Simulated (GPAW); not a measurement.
# Optical spectrum of CsPbBr3, level by level

How far do the settings move the optical read-outs of CsPbBr3?

Program: GPAW 26.7.0. Level of theory: DFT, LDA, plane-wave PAW (GPAW data sets), scalar-relativistic, RPA, optical limit. Results are calculated unless marked as measured.

Report form: the programs' logs are mostly left out.

**1. The starting structure**

Symmetry: Pm-3m, No. 221, cubic system. The conventional cell has a = 5.870 Å, b = 5.870 Å, c = 5.870 Å, α = 90.00°, β = 90.00°, γ = 90.00°. Pb has 6 Br at 2.94 Å nearest. Nearest to Cs lie 12 Br at 4.15 Å. Nearest to Br lie 2 Pb at 2.94 Å and 4 Cs at 4.15 Å. Farther neighbours and most contacts between anions are not listed.

Coordinates:

```cif
data_structure
_symmetry_space_group_name_H-M 'P 1'
_symmetry_Int_Tables_number 1
_cell_length_a 5.8700
_cell_length_b 5.8700
_cell_length_c 5.8700
_cell_angle_alpha 90.000
_cell_angle_beta 90.000
_cell_angle_gamma 90.000
_cell_volume 202.26
loop_
_atom_site_label
_atom_site_type_symbol
_atom_site_fract_x
_atom_site_fract_y
_atom_site_fract_z
_atom_site_occupancy
Pb1 Pb 0.50000 0.50000 0.50000 1
Cs2 Cs 0.00000 0.00000 0.00000 1
Br3 Br 0.50000 0.50000 0.00000 1
Br4 Br 0.50000 0.00000 0.50000 1
Br5 Br 0.00000 0.50000 0.50000 1
```

**2. Ground state**

The self-consistent density comes first; it also tells whether there is a gap, which decides the occupations and the need for a Drude term.

This step: DFT, LDA, plane-wave PAW (GPAW data sets), scalar-relativistic, ground state (GPAW 26.7.0).

Contents of gs.py:

```python
from ase import Atoms
from ase.dft.bandgap import bandgap
from gpaw import GPAW, PW, FermiDirac

atoms = Atoms(['Pb', 'Cs', 'Br', 'Br', 'Br'],
              cell=[[5.870000000000, 0.000000000000, 0.000000000000],
                    [0.000000000000, 5.870000000000, 0.000000000000],
                    [0.000000000000, 0.000000000000, 5.870000000000]],
              scaled_positions=[[0.500000000000, 0.500000000000, 0.500000000000],
                                [0.000000000000, 0.000000000000, 0.000000000000],
                                [0.500000000000, 0.500000000000, 0.000000000000],
                                [0.500000000000, 0.000000000000, 0.500000000000],
                                [0.000000000000, 0.500000000000, 0.500000000000]],
              pbc=[True, True, True])
atoms.calc = GPAW(mode=PW(400), xc='LDA', kpts={'size': (4, 4, 4), 'gamma': True},
                  occupations=FermiDirac(0.05), maxiter=150, txt='gs.txt')
print('energy (eV)', atoms.get_potential_energy())
print('Fermi level (eV)', atoms.calc.get_fermi_level())
print('valence electrons', atoms.calc.get_number_of_electrons())
print('gap (eV)', bandgap(atoms.calc, output=None)[0])
print('direct gap (eV)', bandgap(atoms.calc, direct=True, output=None)[0])
atoms.calc.write('gs.gpw')
```

Command:

```sh
> OMP_NUM_THREADS=1 python gs.py
```

It took 13 s on 1 thread of Arm Neoverse V2, shared host; peak memory 0.18 GiB.

Read-outs, printed or worked out from the files:

```
energy                 : -17.89 eV
Fermi energy           : 2.953 eV
gap on the k-mesh      : 1.330 eV
direct gap on the mesh : 1.330 eV
electrons              : 44
```

There is a gap, 1.33 eV on this mesh (points off the mesh can give less), so no carriers' term is needed.

**3. Bands for the response**

The response needs many more empty bands than the density does.

This step: DFT, LDA, plane-wave PAW (GPAW data sets), scalar-relativistic, bands at fixed density (GPAW 26.7.0).

Contents of nscf.py:

```python
from ase.dft.bandgap import bandgap
from gpaw import GPAW, FermiDirac

calc = GPAW('gs.gpw').fixed_density(kpts={'size': (6, 6, 6), 'gamma': True}, nbands=92, convergence={'bands': 86},
                                    occupations=FermiDirac(0.001), txt='nscf.txt')
print('gap (eV)', bandgap(calc, output=None)[0])
print('direct gap (eV)', bandgap(calc, direct=True, output=None)[0])
print('top band over the Fermi level (eV)', min(calc.get_eigenvalues(kpt=k)[85] for k in range(len(calc.get_ibz_k_points()))) - calc.get_fermi_level())
calc.write('full.gpw', mode='all')
```

Command:

```sh
> OMP_NUM_THREADS=1 python nscf.py
```

Wall time 5 min (1 thread); peak memory 0.31 GiB.

**4. Dielectric function, RPA**

Transitions between filled and empty bands, summed over the zone, give the optical response, so mesh, band count and broadening shape it.

The induced potential is part of this response.

This step: DFT, LDA, plane-wave PAW (GPAW data sets), scalar-relativistic, RPA, optical limit (GPAW 26.7.0).

Contents of df.py:

```python
from gpaw.response.df import DielectricFunction

df = DielectricFunction('full.gpw', frequencies={'type': 'nonlinear', 'domega0': 0.03, 'omega2': 8},
                        ecut=50,
                        eta=0.2,
                        nbands=86,
                        txt='df.txt')
for direction in ['x']:
    df.get_dielectric_function(xc='RPA', direction=direction, filename=f'df_{direction}.csv')
```

Command:

```sh
> OMP_NUM_THREADS=1 python df.py
```

The job ended after 34 s (1 thread; peak memory 0.91 GiB).

Read-outs, printed or worked out from the files:

```
electronic dielectric constant ε∞, mean over x, y and z (by symmetry where fewer were run) : 5.341
main peak of Im epsilon, first axis                                                        : 3.000 eV
```

The Im ε, E ∥ x has structure finer than the step of the table below, so its rows give means over 1 eV, whole bins alone (the curve runs from 0 to 22.6 eV). Peaks (eV: height): 2.5: 4.40, 3.0: 5.03, 3.6: 4.54, 7.2: 2.58, 10.0: 2.01.

Values under the direct gap are tails of Lorentzian lines. The Im ε, E ∥ x by photon energy; means over each step:

| photon energy (eV) | Im ε, E ∥ x |
| --- | --- |
| 1 | 0.569 |
| 2 | 2.45 |
| 3 | 4.19 |
| 4 | 3.79 |
| 5 | 2.83 |
| 6 | 2.14 |
| 7 | 2.25 |
| 8 | 1.79 |
| 9 | 1.44 |
| 10 | 1.75 |
| 11 | 1.36 |
| 12 | 1.15 |
| 13 | 1.10 |
| 14 | 1.17 |
| 15 | 1.13 |
| 16 | 0.871 |
| 17 | 0.773 |
| 18 | 0.623 |
| 19 | 0.536 |
| 20 | 0.558 |
| 21 | 0.584 |
| 22 | 0.559 |

**5. Fewer bands**

Transitions reach only as high as the empty bands summed, and the bands left out also lower the static response.

df.py, as its differences from that of step 4:

```diff
@@ -5,3 +5,3 @@
                         eta=0.2,
-                        nbands=86,
+                        nbands=43,
                         txt='df.txt')
```

Command:

```sh
> OMP_NUM_THREADS=1 python df.py
```

Run time: 17 s. Hardware: 1 thread; peak memory 0.84 GiB.

Numbers from this step:

```
electronic dielectric constant ε∞, mean over x, y and z (by symmetry where fewer were run) : 5.310
main peak of Im epsilon, first axis                                                        : 3.001 eV
```

The runs together. Table of Im ε by photon energy; read off at these points:

| photon energy (eV) | base run | fewer bands |
| --- | --- | --- |
| 0.0 | 0 | 0 |
| 1.0 | 0.416 | 0.415 |
| 2.0 | 2.49 | 2.49 |
| 2.5 | 4.37 | 4.36 |
| 3.0 | 5.02 | 5.01 |
| 3.6 | 4.52 | 4.50 |
| 4.0 | 3.48 | 3.48 |
| 5.0 | 3.10 | 3.12 |
| 6.0 | 2.39 | 2.40 |
| 7.0 | 2.39 | 2.34 |
| 7.2 | 2.56 | 2.56 |
| 8.0 | 1.75 | - |
| 9.0 | 1.39 | - |
| 10.0 | 2.00 | - |
| 11.0 | 1.30 | - |
| 12.0 | 1.15 | - |
| 13.0 | 1.06 | - |
| 14.0 | 1.15 | - |
| 15.0 | 1.16 | - |
| 16.0 | 0.850 | - |
| 17.0 | 0.785 | - |
| 18.0 | 0.621 | - |
| 19.0 | 0.526 | - |
| 20.0 | 0.588 | - |
| 21.0 | 0.594 | - |
| 22.0 | 0.568 | - |

ε∞ goes from 5.34 to 5.31 and the main peak stays at 3.00 eV, at about the same cost with the bands' step included (this step alone took 17 s, against 34 s).

The most distinct maxima of the Im ε (base run) lie at 2.47, 3.02, 3.64, 7.15 and 9.96 eV, the highest at 3.02 eV. 

**6. A changed input**

In this try the input is made faulty on purpose, to show what that does.

df.py, as its differences from that of step 5:

```diff
@@ -4,4 +4,4 @@
                         ecut=50,
-                        eta=0.2,
-                        nbands=43,
+                        eta=0.005,
+                        nbands=86,
                         txt='df.txt')
```

Command:

```sh
> OMP_NUM_THREADS=1 python df.py
```

Elapsed: 33 s, on 1 thread; peak memory 0.91 GiB.

The run finished. A setting was moved off its sound value on purpose, so it serves as a test and not as the result.

The fault put into the input: a broadening far under the mesh's level spacing.

The cure is to go back to the base run's input.

ε∞ goes from 5.34 to 5.36, at about the same cost with the bands' step included (this step alone took 33 s, against 34 s). The lines are 0.005 eV wide here and 0.2 eV there, which moves peaks by itself.

The Im ε has structure finer than the step of the table below, so its rows give means over 0.5 eV, whole bins alone (the curve runs from 0 to 22.6 eV). Peaks (eV: height): sound run 2.47: 4.40, 3.02: 5.03, 3.64: 4.54, 7.15: 2.58, 9.96: 2.01; this run 1.91: 19.1, 2.47: 21.1, 2.62: 6.21, 2.94: 19.1, 3.14: 11.2, 3.47: 14.0, 3.64: 11.9.

The runs together. Im ε against photon energy; means over each step:

| photon energy (eV) | sound run | this run |
| --- | --- | --- |
| 0.5 | 0.118 | 0.00306 |
| 1.0 | 0.484 | 0.0278 |
| 1.5 | 1.24 | 0.990 |
| 2.0 | 2.38 | 2.41 |
| 2.5 | 3.81 | 4.64 |
| 3.0 | 4.46 | 5.48 |
| 3.5 | 4.21 | 4.55 |
| 4.0 | 3.65 | 3.34 |
| 4.5 | 3.25 | 3.21 |
| 5.0 | 3.00 | 3.60 |
| 5.5 | 2.11 | 1.62 |
| 6.0 | 2.27 | 2.55 |
| 6.5 | 1.97 | 1.70 |
| 7.0 | 2.34 | 2.65 |
| 7.5 | 2.23 | 2.35 |
| 8.0 | 1.76 | 1.72 |
| 8.5 | 1.49 | 1.37 |
| 9.0 | 1.40 | 1.27 |
| 9.5 | 1.58 | 1.46 |
| 10.0 | 1.89 | 2.24 |
| 10.5 | 1.57 | 1.57 |
| 11.0 | 1.32 | 1.23 |
| 11.5 | 1.25 | 1.26 |
| 12.0 | 1.14 | 1.09 |
| 12.5 | 1.09 | 1.07 |
| 13.0 | 1.07 | 0.967 |
| 13.5 | 1.18 | 1.25 |
| 14.0 | 1.16 | 1.16 |
| 14.5 | 1.20 | 1.26 |
| 15.0 | 1.15 | 1.26 |
| 15.5 | 0.942 | 0.902 |
| 16.0 | 0.859 | 0.847 |
| 16.5 | 0.846 | 0.844 |
| 17.0 | 0.779 | 0.800 |
| 17.5 | 0.694 | 0.670 |
| 18.0 | 0.625 | 0.637 |
| 18.5 | 0.544 | 0.499 |
| 19.0 | 0.529 | 0.490 |
| 19.5 | 0.568 | 0.564 |
| 20.0 | 0.571 | 0.600 |
| 20.5 | 0.529 | 0.485 |
| 21.0 | 0.590 | 0.610 |
| 21.5 | 0.611 | 0.643 |
| 22.0 | 0.563 | 0.583 |

**7. Tetrahedron sum**

Another way to do the sum over the zone.

df.py, as its differences from that of step 6:

```diff
@@ -4,4 +4,5 @@
                         ecut=50,
-                        eta=0.005,
+                        eta=0.2,
                         nbands=86,
+                        integrationmode='tetrahedron integration',
                         txt='df.txt')
```

Command:

```sh
> OMP_NUM_THREADS=1 python df.py
```

It took 41 s on 1 thread; peak memory 0.92 GiB.

Numbers from this step:

| Item | Value |
| --- | --- |
| electronic dielectric constant ε∞, mean over x, y and z (by symmetry where fewer were run) | 5.122 |
| main peak of Im epsilon, first axis | 3.731 eV |

The tetrahedron sum gives smoother curves; where it departs from the point sum, at least one of the two isn't converged on this mesh.

The Im ε has structure finer than the step of the table below, so its rows give means over 0.5 eV, whole bins alone (the curve runs from 0 to 22.6 eV). Peaks (eV: height): base run 2.47: 4.40, 3.02: 5.03, 3.64: 4.54, 7.15: 2.58, 9.96: 2.01; tetrahedron sum 3.72: 5.12.

The runs together. Table of Im ε by photon energy; means over each step:

| photon energy (eV) | base run | tetrahedron sum |
| --- | --- | --- |
| 0.5 | 0.118 | 0.0652 |
| 1.0 | 0.484 | 0.170 |
| 1.5 | 1.24 | 0.513 |
| 2.0 | 2.38 | 1.47 |
| 2.5 | 3.81 | 2.90 |
| 3.0 | 4.46 | 4.36 |
| 3.5 | 4.21 | 5.02 |
| 4.0 | 3.65 | 5.02 |
| 4.5 | 3.25 | 4.54 |
| 5.0 | 3.00 | 3.64 |
| 5.5 | 2.11 | 2.42 |
| 6.0 | 2.27 | 2.21 |
| 6.5 | 1.97 | 2.18 |
| 7.0 | 2.34 | 2.42 |
| 7.5 | 2.23 | 2.24 |
| 8.0 | 1.76 | 1.82 |
| 8.5 | 1.49 | 1.50 |
| 9.0 | 1.40 | 1.40 |
| 9.5 | 1.58 | 1.61 |
| 10.0 | 1.89 | 1.87 |
| 10.5 | 1.57 | 1.60 |
| 11.0 | 1.32 | 1.36 |
| 11.5 | 1.25 | 1.25 |
| 12.0 | 1.14 | 1.15 |
| 12.5 | 1.09 | 1.11 |
| 13.0 | 1.07 | 1.11 |
| 13.5 | 1.18 | 1.19 |
| 14.0 | 1.16 | 1.15 |
| 14.5 | 1.20 | 1.17 |
| 15.0 | 1.15 | 1.15 |
| 15.5 | 0.942 | 0.948 |
| 16.0 | 0.859 | 0.918 |
| 16.5 | 0.846 | 0.834 |
| 17.0 | 0.779 | 0.785 |
| 17.5 | 0.694 | 0.700 |
| 18.0 | 0.625 | 0.621 |
| 18.5 | 0.544 | 0.555 |
| 19.0 | 0.529 | 0.570 |
| 19.5 | 0.568 | 0.575 |
| 20.0 | 0.571 | 0.567 |
| 20.5 | 0.529 | 0.527 |
| 21.0 | 0.590 | 0.578 |
| 21.5 | 0.611 | 0.600 |
| 22.0 | 0.563 | 0.566 |

ε∞ goes from 5.34 to 5.12 and the main peak, at 3.00 eV before, now lies at 3.73 eV, at about the same cost with the bands' step included (this step alone took 41 s, against 34 s).

**8. ALDA kernel**

ALDA on top of RPA lets exchange and correlation respond too.

This step: DFT, LDA, plane-wave PAW (GPAW data sets), scalar-relativistic, linear-response TDDFT with the ALDA kernel, optical limit (GPAW 26.7.0).

Contents of df.py:

```python
from gpaw.response.df import DielectricFunction

df = DielectricFunction('full.gpw', frequencies={'type': 'nonlinear', 'domega0': 0.03, 'omega2': 8},
                        ecut=50,
                        eta=0.2,
                        nbands=86,
                        txt='df.txt')
for direction in ['x']:
    df.get_dielectric_function(xc='ALDA', direction=direction, filename=f'df_{direction}.csv')
```

Command:

```sh
> OMP_NUM_THREADS=1 python df.py
```

It took 47 s on 1 thread; peak memory 2.2 GiB.

Read-outs, printed or worked out from the files:

| Quantity | Value |
| --- | --- |
| electronic dielectric constant ε∞, mean over x, y and z (by symmetry where fewer were run) | 5.604 |
| main peak of Im epsilon, first axis | 2.993 eV |

The Im ε has structure finer than the step of the table below, so its rows give means over 1 eV, whole bins alone (the curve runs from 0 to 22.6 eV). Peaks (eV: height): base run 2.5: 4.40, 3.0: 5.03, 3.6: 4.54, 7.2: 2.58, 10.0: 2.01; ALDA kernel 2.5: 4.69, 3.0: 5.33, 3.6: 4.81, 7.1: 2.93, 10.0: 2.22.

The runs together. The Im ε by photon energy; means over each step:

| photon energy (eV) | base run | ALDA kernel |
| --- | --- | --- |
| 1 | 0.569 | 0.597 |
| 2 | 2.45 | 2.62 |
| 3 | 4.19 | 4.45 |
| 4 | 3.79 | 3.98 |
| 5 | 2.83 | 2.94 |
| 6 | 2.14 | 2.35 |
| 7 | 2.25 | 2.57 |
| 8 | 1.79 | 1.83 |
| 9 | 1.44 | 1.51 |
| 10 | 1.75 | 1.89 |
| 11 | 1.36 | 1.44 |
| 12 | 1.15 | 1.31 |
| 13 | 1.10 | 1.27 |
| 14 | 1.17 | 1.34 |
| 15 | 1.13 | 1.20 |
| 16 | 0.871 | 0.911 |
| 17 | 0.773 | 0.763 |
| 18 | 0.623 | 0.600 |
| 19 | 0.536 | 0.558 |
| 20 | 0.558 | 0.592 |
| 21 | 0.584 | 0.623 |
| 22 | 0.559 | 0.552 |

ε∞ goes from 5.34 to 5.60 and the main peak goes from 3.00 to 2.99 eV, at about the same cost with the bands' step included (this step alone took 47 s, against 34 s).

**9. Cost and result**

Missteps, static runs and runs along another axis are left out of this table.

Times include the step that made the bands; memory is that of the last step alone.

Times are for 1 thread of Arm Neoverse V2, shared host. The runs compared:

| no. | run | electronic dielectric constant ε∞, mean over x, y and z (by symmetry where fewer were run) | main peak of Im epsilon, first axis (eV) | time | memory (GiB) |
| --- | --- | --- | --- | --- | --- |
| 1 | dielectric function, RPA | 5.341 | 3.000 | 5.6 min | 0.91 |
| 2 | fewer bands | 5.310 | 3.001 | 5.3 min | 0.84 |
| 3 | tetrahedron sum | 5.122 | 3.731 | 5.7 min | 0.92 |
| 4 | ALDA kernel | 5.604 | 2.993 | 5.8 min | 2.2 |

**10. What came out**

```
electronic dielectric constant ε∞, mean over x, y and z (by symmetry where fewer were run) (RPA) : 5.34
main peak of Im epsilon, first axis                                                              : 3.00 eV
```

**Reading.** ε∞, missteps apart, moves most in “ALDA kernel” (+5 %) and “tetrahedron sum” (-4 %). It changes by under 1 % in “fewer bands”. On the mesh the gap is 1.33 eV and the least direct gap 1.33 eV. Across the runs of step 9 the electronic dielectric constant ε∞, mean over x, y and z (by symmetry where fewer were run) runs from 5.12 (tetrahedron sum) to 5.60 (ALDA kernel). In the base spectrum excitons and phonon-assisted transitions are missing; LDA gaps are as a rule too small, which pulls the onset down and ε∞ up, while the missing spin-orbit coupling works the other way with such heavy atoms. Spin-orbit coupling is left out although heavy atoms are present. The sum runs over mesh points, so small or evenly spaced maxima can still be ripples of the mesh. The curves end at 23 eV, about where the summed bands run out.

[Machine, clock and banner lines and Python warnings are left out of the logs.]

[Logs are printed without paths, hosts, clocks, repeated set-up lines and the standing remarks that a program may print on its own settings, such as how far it seeks lower states.]

[Hosts, paths, dates, database ids (printed as entryN), source tags and the programs' standing remarks are cut or masked in the printed files.]
